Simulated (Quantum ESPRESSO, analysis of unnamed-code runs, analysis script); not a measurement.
Records of electronic-structure calculations.

## Mg_i in MgH2 (P4_2/mnm): levels and formation energies (Quantum ESPRESSO)

The cell holds 73 atoms: 25 Mg and 48 H. Its edges and angles: a = 8.950 Å, b = 8.950 Å, c = 9.023 Å, α = 90.0°, β = 90.0°, γ = 90.0°. It derives from MgH2 (space group P4_2/mnm). Nearest the centre at fractional (0.250, 0.000, 0.750): Mg73 at 0.72 Å, H33 at 1.59 Å, H17 at 1.60 Å, H36 at 1.99 Å, H16 at 2.00 Å, H21 at 2.50 Å, H5 at 2.52 Å, Mg14 at 2.61 Å. The cell carries charge +1.

```yaml
method: Quantum ESPRESSO plane-wave DFT, PBEsol, GBRV 1.5 PBEsol potentials; relaxation of all atoms of a defect supercell at fixed charge in a uniform background (and 2 further levels or steps)
program: Quantum ESPRESSO 7.5 and analysis script
settings_of_one_run: k points one point (1/4, 1/4, 1/4), cutoff 544.228 eV, 153 bands, potential files H: h_pbesol_v1.4.uspp.F.UPF, Mg: mg_pbesol_v1.4.uspp.F.UPF, valence H: 1.0, Mg: 10.0 e, potential kinds H: us, Mg: us, pp set GBRV 1.5 PBEsol, ecut scale 0.9, twin task dl-3a309b772317cac0, cell from relaxed with Quantum ESPRESSO at this level in an earlier run
cost: 4 runs, 11 min in all on 4 MPI ranks of Arm Neoverse V1, shared host (the runs of this entry)
notes: The cell carries charge +1 in a uniform background. The program’s warnings: SCF correction compared to forces is large and the system is metallic, specify occupations. Of the steps between neighbouring charges, (0/−1) (4.15 eV) lies outside the gap. Where such a step puts a carrier into a host band, it costs more at these k-points than at the band edge (no band-filling term is applied), and its value means little; where the carrier stays bound, the too small gap or a large relaxation puts the step outside. What this leaves open: one k-point off the zone centre stands for the whole zone; periodic copies of the defect are only 9.0 Å apart; PBEsol makes the gap too small and tends to spread out bound carriers.
gap_of_the_host: 3.52 eV
formation_energy_at_charge_plus_2_fermi_level_at_the_valence_top_the_exchanged_atoms_from_their_elements: -3.44 eV
formation_energy_at_charge_plus_1_fermi_level_at_the_valence_top_the_exchanged_atoms_from_their_elements: -0.26 eV
```

With Quantum ESPRESSO, Mg_i has (+2/+1) at 3.18 and (+1/0) at 3.46 eV from the valence top, in doubt (see the remarks), in a gap of 3.52 eV (charges −1 to +2 were run). The largest correction, 1.059 eV at charge +2, is 0.838 eV from the point charge and 0.220 eV from the shift.

[Logs are printed without paths, hosts, clocks, repeated set-up lines and the standing remarks that a program may print on its own settings, such as how far it seeks lower states.]

[Hosts, paths, dates, database ids (printed as entryN), source tags and the programs' standing remarks are cut or masked in the printed files.]
